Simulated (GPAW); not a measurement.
## SrGaGeH (P3m1): G0W0 on several meshes in GPAW

Aim: the GW shift of SrGaGeH (P3m1) against the k mesh.

Method: LDA and many-body steps on it, plane waves, in GPAW 26.7.0.

### Step 1. The structure

The structure is trigonal, space group P3m1 (No. 156). The conventional cell has a = 4.250 Å, b = 4.250 Å, c = 5.021 Å, α = 90.00°, β = 90.00°, γ = 120.00°. Nearest to Sr lie 3 H at 2.50 Å. Ga has 1 H at 1.76 Å and 3 Ge at 2.53 Å nearest. Nearest to Ge lie 3 Ga at 2.53 Å. Nearest to H lie 1 Ga at 1.76 Å and 3 Sr at 2.50 Å. Farther neighbours are not listed.

As a file:

```
Sr Ga Ge H
1.0
     4.25020    0.00000    0.00000
    -2.12510    3.68078    0.00000
     0.00000    0.00000    5.02070
Sr Ga Ge H
1 1 1 1
Cartesian
  0.0000 2.4539 0.0000
  0.0000 0.0000 2.7950
  2.1251 1.2269 2.1850
  0.0000 0.0000 4.5523
```

The cell and positions come from the Crystallography Open Database and are kept as given unless a step says otherwise.

### Step 2. Empty states on the mesh, 3×3×2 mesh, 274 bands

This step: GPAW 26.7.0; DFT, LDA, plane waves, PAW.

The sums over transitions need many empty states on a uniform mesh; this step solves for them.

File run.py:

```python
import json
import numpy as np
from gpaw.mpi import world
from gpaw import GPAW

calc = GPAW('gs.gpw').fixed_density(kpts={'size': (3, 3, 2), 'gamma': True},
    parallel={'domain': 1, 'band': 1},
    txt='nscf.txt')
calc.diagonalize_full_hamiltonian(nbands=274)
calc.write('full.gpw', mode='all')
res = {}
kpts = calc.get_ibz_k_points()
res['kpts'] = kpts
res['eigenvalues'] = [calc.get_eigenvalues(kpt=k) for k in range(len(kpts))]
res['n_electrons'] = calc.get_number_of_electrons()

if world.rank == 0:
    with open('result.json', 'w') as f:
        json.dump(res, f, default=lambda x: x.tolist())
```

Command:

```
$ mpirun -n 4 gpaw python run.py
```

Numbers of over 12 decimals in the logs are rounded to 6 here.

The program printed:

```text
Diagonalizing LCAO Hamiltonian
Converting LCAO to pw mode
convergence criteria:
- Maximum integral of absolute [eigenst]ate change: 4e-08 eV^2 / valence electron
maximum number of iterations: 100

SCF iterations
|iter     |     time |      energy | eigst |  dens |
|iter:   1|  |             | +1.04 |       |
|iter:   2|  |             | +0.15 |       |
|iter:   3|  |             | -0.20 |       |
[...]
|iter:  11|  |             | -6.76 |       |
|iter:  12|  |             | -7.30 |       |
|iter:  13|  |             | -7.68c|       |
SCF steps: 13
  __  _  _
 | _ |_)|_||  |
 |__||  | ||/\| - 26.7.0

Input parameters:
  mode=PW(ecut=600.0),
  convergence={'density': 1e-06, 'bands': -3},
  gpts=array([25, 25, 30]),
  kpts=MonkhorstPack(size=(3, 3, 2), gamma=True),
  maxiter=100,
  nbands=17,
  occupations=Occupations(name='fermi-dirac', width=0.001, fixmagmom=False),
  parallel={'domain': 1, 'band': 1},
  xc=XC(name='LDA')
Matrix size: 2631x2631
# Writing to full.gpw (mode='all')
  [... matrices ...]

timing:  # [seconds]
  Total: 34.822  # ━━━━━━━━━━━━━━━━━━━━━━━━━━━━━━━━━━━━━━━━━━━━━━━━━━━━━━━━━━
```

Elapsed: 39 s, on 4 MPI ranks of Arm Neoverse V1, shared host; peak memory 2.4 GiB.

Numbers from this step:

```
gap                                                           : 0.2190 eV
k of the valence top                                          : 0, 0, 0.5
k of the conduction bottom                                    : 0, 0, 0.5
least direct gap                                              : 0.2190 eV
k points computed                                             : 6
lowest point of the top converged band, above the valence top : 117.3122 eV
```

On this mesh the gap is 0.219 eV.

### Step 3. 3×3×2

G0W0 replaces the xc potential by the self-energy, built once from these orbitals. Only a window of levels is corrected, while the sums run over the empty bands that the input names.

This step: G0W0 on LDA, plane waves, PAW.

File run.py:

```python
import json
import numpy as np
from gpaw.mpi import world
from gpaw.response.g0w0 import G0W0

gw = G0W0('full.gpw',
    filename='gw',
    kpts=[0, 1],
    bands=(7, 11),
    ecut=39,
    nbands=43,
    integrate_gamma='WS',
    ppa=True)
gw.calculate()
res = {mode: {k: v for k, v in r.items() if k != 'sigma_eskwn'}
       for mode, r in gw.all_results.items()}

if world.rank == 0:
    with open('result.json', 'w') as f:
        json.dump(res, f, default=lambda x: x.tolist())
```

Command:

```
$ mpirun -n 4 gpaw python run.py
```

The program printed:

```text
Using integrator: PointIntegrator
FrequencyGridDescriptor(from 0.000+0.000j to 0.000+27.211j eV, 2 points)
Nonperiodic BCs:  [False False False]
Using integrator: PointIntegrator
FrequencyGridDescriptor(from 0.000+0.000j to 0.000+27.211j eV, 2 points)
Nonperiodic BCs:  [False False False]
  ___  _ _ _
 |   || | | |
 | | || | | |
 |__ ||_____|
 |___|

BZ k-points: Symmetries present (total): 6

  [... matrices ...]
18 k-points: 3 x 3 x 2 Monkhorst-Pack grid + [0.000000,0.000000,1/4]
6 k-points in the irreducible part of the Brillouin zone
       k-points in crystal coordinates                weights
   0:     0.00000000    0.00000000    0.00000000          1/18
   1:     0.00000000    0.00000000    0.50000000          1/18
   2:     0.33333333    0.00000000    0.00000000          6/18
   3:     0.33333333    0.00000000    0.50000000          6/18
   4:     0.33333333    0.33333333    0.00000000          2/18
   5:     0.33333333    0.33333333    0.50000000          2/18

Distributing spins, k-points and bands (1 x 2 x 4) over 4 processes
Number of blocks: 1

Quasi particle states:
k-points (IBZ indices): [0, 1]
Band range: (7, 11)
  [... matrices ...]
Computational parameters:
Plane wave cut-off: 39 eV
Number of bands: 43
Coulomb cutoff: None
Broadening: 0.1 eV

fxc modes: GW
Kernel: RPA
Using Godby-Needs plasmon-pole approximation:
  Fitting energy: i*E0, E0 = 1.000 Hartree
Summing all q:

Calculating screened Coulomb potential
No Coulomb truncation
FrequencyGridDescriptor(from 0.000+0.000j to 0.000+27.211j eV, 2 points)
Removing empty qpoint cache files...

Calculating chi0 body with:
    Ground state adapter containing:
    Number of spins: 1
    Number of kpoints: 18
    Number of irreducible kpoints: 6
    Number of completely occupied states: 9
    Number of partially occupied states: 9
    Occupied states memory: 2.574921 M / cpu

    Linear response parametrization:
    q_c: [0.0, 0.0, 0.0]
    Number of frequency points: 2
    Planewave cutoff: 39.0
    Number of bands: 43
    Number of planewaves: 41
    Broadening (eta): 1e-06
    comm.size: 4
    kncomm.size: 4
    blockcomm.size: 1

    Memory estimate of potentially large arrays:
        chi0_wGG: 0.051300 M / cpu
Integrating chi0 body.

Symmetries of q_c:
    Direct symmetries (Uq -> q): 6
    Indirect symmetries (TUq -> q): 6
In total 12 allowed symmetries.

  [... matrices ...]
6 groups of equivalent kpoints. 66.666667% reduction.

Integral kind: response function
Integrating chi0 head and wings.

Symmetries of q_c:
    Direct symmetries (Uq -> q): 6
    Indirect symmetries (TUq -> q): 6
In total 12 allowed symmetries.

  [... matrices ...]
6 groups of equivalent kpoints. 66.666667% reduction.

Integral kind: response function wings

Calculating chi0 body with:
    Ground state adapter containing:
    Number of spins: 1
    Number of kpoints: 18
    Number of irreducible kpoints: 6
    Number of completely occupied states: 9
    Number of partially occupied states: 9
    Occupied states memory: 2.574921 M / cpu

[... the further q-points ...]

Results:
f:      Occupation numbers
eps:     KS-eigenvalues [eV]
vxc:     KS vxc [eV]
exx:     Exact exchange [eV]
sigma:   Self-energies [eV]
dsigma:  Self-energy derivatives
Z:       Renormalization factors
qp:      QP-energies [eV]

k-point 0 (0): (0.000, 0.000, 0.000)                GW
band       f     eps     vxc     exx   sigma  dsigma       Z      qp
                                                                   GW
   7   1.000   4.943 -12.759 -13.767   1.574  -0.259   0.794   5.393
   8   1.000   4.943 -12.759 -13.767   1.574  -0.259   0.794   5.393
   9   0.000   6.128 -13.411  -8.938  -3.131  -0.262   0.793   7.191
  10   0.000   8.873 -12.322  -7.602  -3.669  -0.264   0.791   9.705

k-point 1 (1): (0.000, 0.000, 0.500)                GW
band       f     eps     vxc     exx   sigma  dsigma       Z      qp
                                                                   GW
   7   1.000   5.447 -13.386 -14.448   1.650  -0.256   0.796   5.915
   8   1.000   5.542 -12.047 -13.112   1.493  -0.263   0.792   5.880
   9   0.000   5.761 -15.053 -10.318  -3.071  -0.260   0.794   7.082
  10   0.000   7.314 -11.899  -7.329  -3.404  -0.250   0.800   8.247
```

Elapsed: 7.8 s, on 4 MPI ranks; peak memory 1.1 GiB.

This step gave:

| Property | Result |
| --- | --- |
| G0W0 gap on the points computed | 1.168 eV |
| least direct G0W0 gap on the computed points | 1.168 eV |
| Z at the valence top | 0.7960 |
| Z at the conduction bottom | 0.7938 |
| starting gap on the mesh | 0.2190 eV |
| k of the valence top | 0, 0, 0.5 |
| k of the conduction bottom | 0, 0, 0.5 |

The gap on the mesh goes from 0.22 eV to 1.17 eV, a correction of +0.95 eV.

### Step 4. Empty states on the mesh, 3×3×4 mesh, 53 bands

This step: DFT, LDA, plane waves, PAW.

File run.py:

```python
import json
import numpy as np
from gpaw.mpi import world
from gpaw import GPAW

calc = GPAW('gs.gpw').fixed_density(kpts={'size': (3, 3, 4), 'gamma': True},
    nbands=61,
    convergence={'bands': 53},
    txt='nscf.txt')
calc.write('full.gpw', mode='all')
res = {}
kpts = calc.get_ibz_k_points()
res['kpts'] = kpts
res['eigenvalues'] = [calc.get_eigenvalues(kpt=k) for k in range(len(kpts))]
res['n_electrons'] = calc.get_number_of_electrons()

if world.rank == 0:
    with open('result.json', 'w') as f:
        json.dump(res, f, default=lambda x: x.tolist())
```

Command:

```
$ mpirun -n 4 gpaw python run.py
```

The program printed:

```text
Diagonalizing LCAO Hamiltonian
Converting LCAO to pw mode
convergence criteria:
- Maximum integral of absolute [eigenst]ate change: 4e-08 eV^2 / valence electron
maximum number of iterations: 100

SCF iterations
|iter     |     time |      energy | eigst |  dens |
|iter:   1|  |             | +3.95 |       |
|iter:   2|  |             | +2.52 |       |
|iter:   3|  |             | +1.27 |       |
[...]
|iter:  10|  |             | -6.20 |       |
|iter:  11|  |             | -6.95 |       |
|iter:  12|  |             | -7.78c|       |
SCF steps: 12
  __  _  _
 | _ |_)|_||  |
 |__||  | ||/\| - 26.7.0

Input parameters:
  mode=PW(ecut=600.0),
  convergence={'bands': 53},
  gpts=array([25, 25, 30]),
  kpts=MonkhorstPack(size=(3, 3, 4), gamma=True),
  maxiter=100,
  nbands=61,
  occupations=Occupations(name='fermi-dirac', width=0.001, fixmagmom=False),
  parallel={},
  xc=XC(name='LDA')
# Writing to full.gpw (mode='all')
  [... matrices ...]

timing:  # [seconds]
  Total: 0.052  # ━━━━━━━━━━━━━━━━━━━━━━━━━━━━━━━━━━━━━━━━━━━━━━━━━━━━━━━━━━━
```

Elapsed: 12 s, on 4 MPI ranks; peak memory 0.71 GiB.

Numbers from this step:

| Property | Result |
| --- | --- |
| gap | 0.2190 eV |
| k of the valence top | 0, 0, 0.5 |
| k of the conduction bottom | 0, 0, 0.5 |
| least direct gap | 0.2190 eV |
| k points computed | 10 |
| lowest point of the top converged band, above the valence top | 30.59 eV |

On this mesh the gap is 0.219 eV.

### Step 5. 3×3×4

This step: G0W0 on LDA, plane waves, PAW.

File run.py:

```python
import json
import numpy as np
from gpaw.mpi import world
from gpaw.response.g0w0 import G0W0

gw = G0W0('full.gpw',
    filename='gw',
    kpts=[0, 2],
    bands=(7, 11),
    ecut=39,
    nbands=43,
    integrate_gamma='WS',
    ppa=True)
gw.calculate()
res = {mode: {k: v for k, v in r.items() if k != 'sigma_eskwn'}
       for mode, r in gw.all_results.items()}

if world.rank == 0:
    with open('result.json', 'w') as f:
        json.dump(res, f, default=lambda x: x.tolist())
```

Command:

```
$ mpirun -n 4 gpaw python run.py
```

The program printed:

```text
Using integrator: PointIntegrator
FrequencyGridDescriptor(from 0.000+0.000j to 0.000+27.211j eV, 2 points)
Nonperiodic BCs:  [False False False]
Using integrator: PointIntegrator
FrequencyGridDescriptor(from 0.000+0.000j to 0.000+27.211j eV, 2 points)
Nonperiodic BCs:  [False False False]
  ___  _ _ _
 |   || | | |
 | | || | | |
 |__ ||_____|
 |___|

BZ k-points: Symmetries present (total): 6

  [... matrices ...]
36 k-points: 3 x 3 x 4 Monkhorst-Pack grid + [0.000000,0.000000,1/8]
10 k-points in the irreducible part of the Brillouin zone
       k-points in crystal coordinates                weights
   0:     0.00000000    0.00000000    0.00000000          1/36
   1:     0.00000000    0.00000000    0.25000000          2/36
   2:     0.00000000    0.00000000    0.50000000          1/36
[...]
8:     0.33333333    0.33333333    0.25000000          4/36
   9:     0.33333333    0.33333333    0.50000000          2/36

Distributing spins, k-points and bands (1 x 2 x 4) over 4 processes
Number of blocks: 1

Quasi particle states:
k-points (IBZ indices): [0, 2]
Band range: (7, 11)
  [... matrices ...]
Computational parameters:
Plane wave cut-off: 39 eV
Number of bands: 43
Coulomb cutoff: None
Broadening: 0.1 eV

fxc modes: GW
Kernel: RPA
Using Godby-Needs plasmon-pole approximation:
  Fitting energy: i*E0, E0 = 1.000 Hartree
Summing all q:

Calculating screened Coulomb potential
No Coulomb truncation
FrequencyGridDescriptor(from 0.000+0.000j to 0.000+27.211j eV, 2 points)
Removing empty qpoint cache files...

Calculating chi0 body with:
    Ground state adapter containing:
    Number of spins: 1
    Number of kpoints: 36
    Number of irreducible kpoints: 10
    Number of completely occupied states: 9
    Number of partially occupied states: 9
[...]
q_c: [0.0, 0.0, 0.0]
    Number of frequency points: 2
    Planewave cutoff: 39.0
    Number of bands: 43
    Number of planewaves: 41
    Broadening (eta): 1e-06
    comm.size: 4
    kncomm.size: 4
    blockcomm.size: 1

    Memory estimate of potentially large arrays:
        chi0_wGG: 0.051300 M / cpu
Integrating chi0 body.

Symmetries of q_c:
    Direct symmetries (Uq -> q): 6
    Indirect symmetries (TUq -> q): 6
In total 12 allowed symmetries.

  [... matrices ...]
10 groups of equivalent kpoints. 72.222222% reduction.

Integral kind: response function
Integrating chi0 head and wings.

Symmetries of q_c:
    Direct symmetries (Uq -> q): 6
    Indirect symmetries (TUq -> q): 6
In total 12 allowed symmetries.

  [... matrices ...]
10 groups of equivalent kpoints. 72.222222% reduction.

Integral kind: response function wings

Calculating chi0 body with:
    Ground state adapter containing:
    Number of spins: 1
    Number of kpoints: 36
    Number of irreducible kpoints: 10
    Number of completely occupied states: 9
    Number of partially occupied states: 9
    Occupied states memory: 2.574921 M / cpu

[... the further q-points ...]

Results:
f:      Occupation numbers
eps:     KS-eigenvalues [eV]
vxc:     KS vxc [eV]
exx:     Exact exchange [eV]
sigma:   Self-energies [eV]
dsigma:  Self-energy derivatives
Z:       Renormalization factors
qp:      QP-energies [eV]

k-point 0 (0): (0.000, 0.000, 0.000)                GW
band       f     eps     vxc     exx   sigma  dsigma       Z      qp
                                                                   GW
   7   1.000   4.943 -12.759 -13.784   1.585  -0.265   0.791   5.386
   8   1.000   4.943 -12.759 -13.784   1.585  -0.265   0.791   5.386
   9   0.000   6.128 -13.411  -9.086  -2.992  -0.265   0.791   7.182
[...]
k-point 1 (2): (0.000, 0.000, 0.500)                GW
band       f     eps     vxc     exx   sigma  dsigma       Z      qp
                                                                   GW
[...]
9   0.000   5.761 -15.053 -10.580  -2.828  -0.262   0.792   7.064
  10   0.000   7.314 -11.899  -7.377  -3.335  -0.252   0.798   8.261
```

Elapsed: 13 s, on 4 MPI ranks; peak memory 1.3 GiB.

Numbers from this step:

| Item | Value |
| --- | --- |
| G0W0 gap on the points computed | 1.160 eV |
| least direct G0W0 gap on the computed points | 1.160 eV |
| Z at the valence top | 0.7934 |
| Z at the conduction bottom | 0.7921 |
| starting gap on the mesh | 0.2190 eV |
| k of the valence top | 0, 0, 0.5 |
| k of the conduction bottom | 0, 0, 0.5 |

Against G0W0 in GPAW (3×3×2 mesh, 43 bands, screening to 39 eV, Godby-Needs plasmon pole), the gap moves by −0.007 eV.

### Step 6. The runs together

Times are wall times on 4 MPI ranks of Arm Neoverse V1, shared host, good to a factor of about two.

| run | mesh | bands | screening cutoff (eV) | DFT gap (eV) | gap on the mesh (eV) | direct (eV) | time |
| --- | --- | --- | --- | --- | --- | --- | --- |
| 3×3×2 | 3×3×2 | 43 | 39 | 0.219 | 1.168 | 1.168 | 7.8 s |
| 3×3×4 | 3×3×4 | 43 | 39 | 0.219 | 1.160 | 1.160 | 13 s |

### Step 7. What came out

| Property | Result |
| --- | --- |
| 3×3×2 | 1.168 eV |
| 3×3×4 | 1.160 eV |
| known limits | not at the basis limit; no spin-orbit coupling; coarse k mesh |

**Reading.** 3×3×4: −0.007 eV against 3×3×2. Bands and cutoff are finite, so the gap is not at the basis limit. The miss can reach some tenths of an eV and take either sign; the mesh is an error of its own. These stock PAW sets were not made for GW; the filled d or f shell of Ga and Ge lies in the frozen core, which bears on start and correction. In the G0W0 runs levels were corrected at 2 k points alone, so a gap called «on the mesh» is the least over those, and an edge elsewhere would be missed. The 3×3×2 mesh is coarse for this cell, which bears on the long-range parts of exchange and screening. Mesh or cutoff lie under what a gap needs, so these runs test behaviour and cost; their gaps are not to be quoted. The many-body steps are scalar-relativistic: spin-orbit coupling is not in them.

[Paths, hosts, dates, memory and timing lines, banners, echoed tables and standing remarks are left out of the program output.]

[Logs are printed without paths, hosts, clocks, repeated set-up lines and the standing remarks that a program may print on its own settings, such as how far it seeks lower states.]

[Runs of the session that timed out or met a known fault of the program may be left out.]

[Hosts, paths, dates, database ids (printed as entryN), source tags and the programs' standing remarks are cut or masked in the printed files.]
